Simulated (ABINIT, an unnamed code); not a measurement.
**AlP (F-43m): changed settings of a GW run in ABINIT**

What do changed inputs do to GW on AlP (F-43m)?

Main program and level: ABINIT 10.8.3; PBE and many-body steps on it, plane waves.

This is a report of a sequence of runs, with most program output left out.

## Step 1: The starting structure

It takes space group F-43m (No. 216, cubic). The conventional cell has a = 5.473 Å, b = 5.473 Å, c = 5.473 Å, α = 90.00°, β = 90.00°, γ = 90.00°. Nearest to Al lie 4 P at 2.37 Å. Nearest to P lie 4 Al at 2.37 Å. Farther neighbours are not listed.

The cell and positions are those that the Materials Project relaxed with its own functionals (PBE, PBE+U or r2SCAN), kept fixed.

## Step 2: Screening, 6×6×6 mesh, 307 bands, screening to 283 eV

This step: ABINIT 10.8.3; RPA screening on PBE, plane waves, norm-conserving pseudopotentials.

The RPA dielectric matrix is built and inverted for each q.

Contents of run.abi:

```
acell 3*1.0 Angstrom
rprim 
  -0.000000000000 2.736483713000 2.736483713000
  2.736483713000 -0.000000000000 2.736483713000
  2.736483713000 2.736483713000 -0.000000000000
ntypat 2
znucl 13 15
natom 2
typat 1 2
xred 
  0.000000000000 0.000000000000 0.000000000000
  0.750000000000 0.750000000000 0.750000000000
pp_dirpath "pseudos"
pseudos "Al.upf, P.upf"
ecut 18
ngkpt 6 6 6
nshiftk 1
shiftk 0 0 0
kptopt 1
chksymbreak 0
istwfk *1
occopt 1
irdwfk 1
optdriver 3
nband 307
ecuteps 10.4
inclvkb 2
awtr 1
symchi 1
indata_prefix "in"
outdata_prefix "out"
tmpdata_prefix "tmp"
```

On the command line:

```
OMP_NUM_THREADS=1 mpirun -n 8 abinit run.abi > log
```

The job ended after 2.6 min (8 MPI ranks of Arm Neoverse V2, shared host; peak memory 2.6 GiB).

Numbers from this step:

* ε∞ with local fields, on this mesh, along the program's q direction: 8.330
* the same without local fields: 9.586
* plasma frequency: 16.41 eV
* plane waves in the screening matrix: 459

Local fields lower ε∞ by 13 %.

## Step 3: Base

The self-energy is evaluated for the states that the input lists, and the levels follow from it, in one-shot runs by the linearised quasiparticle equation.

This step: G0W0 on PBE, plane waves, norm-conserving pseudopotentials.

Edit run.abi of step 2 so:

```diff
@@ -23,8 +23,17 @@
 irdwfk 1
-optdriver 3
+optdriver 4
 nband 307
+gwcalctyp 0
+ecutsigx 18
+symsigma 1
+nkptgw 2
+kptgw 
+  0.0000000000 0.0000000000 0.0000000000
+  0.5000000000 0.5000000000 0.0000000000
+bdgw 
+  2 8
+  3 6
 ecuteps 10.4
-inclvkb 2
-awtr 1
-symchi 1
+irdscr 1
+ppmodel 1
 indata_prefix "in"
```

Run time: 77 s. Hardware: 8 MPI ranks; peak memory 3.5 GiB; 10 min of CPU time.

Numbers from this step:

- G0W0 gap on the points computed: 2.425 eV
- starting gap on the mesh: 1.587 eV
- k of the valence top: 0, 0, 0
- k of the conduction bottom: 0.5, 0.5, 0
- Z at the valence top: 0.764
- Z at the conduction bottom: 0.793
- least direct G0W0 gap on the computed points: 4.134 eV

The gap on the mesh goes from 1.59 eV to 2.42 eV, a correction of +0.84 eV.

## Step 4: Exchange cutoff

Edit run.abi of step 3 so:

```diff
@@ -26,3 +26,3 @@
 gwcalctyp 0
-ecutsigx 18
+ecutsigx 36
 symsigma 1
```

Run time: 79 s. Hardware: 8 MPI ranks; peak memory 3.5 GiB; 11 min of CPU time.

This step gave:

- G0W0 gap on the points computed: 2.425 eV
- starting gap on the mesh: 1.587 eV
- k of the valence top: 0, 0, 0
- k of the conduction bottom: 0.5, 0.5, 0
- Z at the valence top: 0.764
- Z at the conduction bottom: 0.793
- least direct G0W0 gap on the computed points: 4.134 eV

## Step 5: Unknown plasmon-pole model

Edit run.abi of step 4 so:

```diff
@@ -26,3 +26,3 @@
 gwcalctyp 0
-ecutsigx 36
+ecutsigx 18
 symsigma 1
@@ -37,3 +37,3 @@
 irdscr 1
-ppmodel 1
+ppmodel 7
 indata_prefix "in"
```

It took 2.1 s on 8 MPI ranks; peak memory 0.19 GiB.

The run stopped with an error after 2.1 s.

The program's words: Wrong ppm%model: 7

The fault put into this input: unknown plasmon-pole model.

## Step 6: Side by side

Times are wall times on 8 MPI ranks of Arm Neoverse V2, shared host, good to a factor of about two. A run's time includes the screening step that it read.

```csv
run,mesh,bands,screening cutoff (eV),DFT gap (eV),gap on the mesh (eV),direct (eV),ε∞ used,time
base,6×6×6,307,283,1.587,2.425,4.134,8.33,3.9 min
exchange cutoff,6×6×6,307,283,1.587,2.425,4.134,8.33,3.9 min
```

## Step 7: What came out

```
base            : 2.425 eV
exchange cutoff : 2.425 eV
known limits    : not at the basis limit
```

In words: Exchange cutoff: no change against base (keys changed: ecutsigx). Bands and cutoff are finite, so the gap is not at the basis limit. The miss can reach some tenths of an eV and take either sign; the mesh is an error of its own. In the G0W0 runs levels were corrected at 2 k points alone, so a gap called «on the mesh» is the least over those, and an edge elsewhere would be missed.

[Paths, hosts, dates, memory and timing lines, banners, echoed tables and standing remarks are left out of the program output.]

[Logs are printed without paths, hosts, clocks, repeated set-up lines and the standing remarks that a program may print on its own settings, such as how far it seeks lower states.]

[Runs of the session that timed out or met a known fault of the program may be left out.]

[Hosts, paths, dates, database ids (printed as entryN), source tags and the programs' standing remarks are cut or masked in the printed files.]

[G0W0 gaps are taken among the corrected bands and points alone; a level outside them can change the order at an edge.]

[Where the unnamed code stands beside ABINIT at settings called matched, ABINIT's density can come from a denser mesh and the files from another edition; pairs whose starting gaps differed by over 0.03 eV were left out, so agreement reads better than it is.]
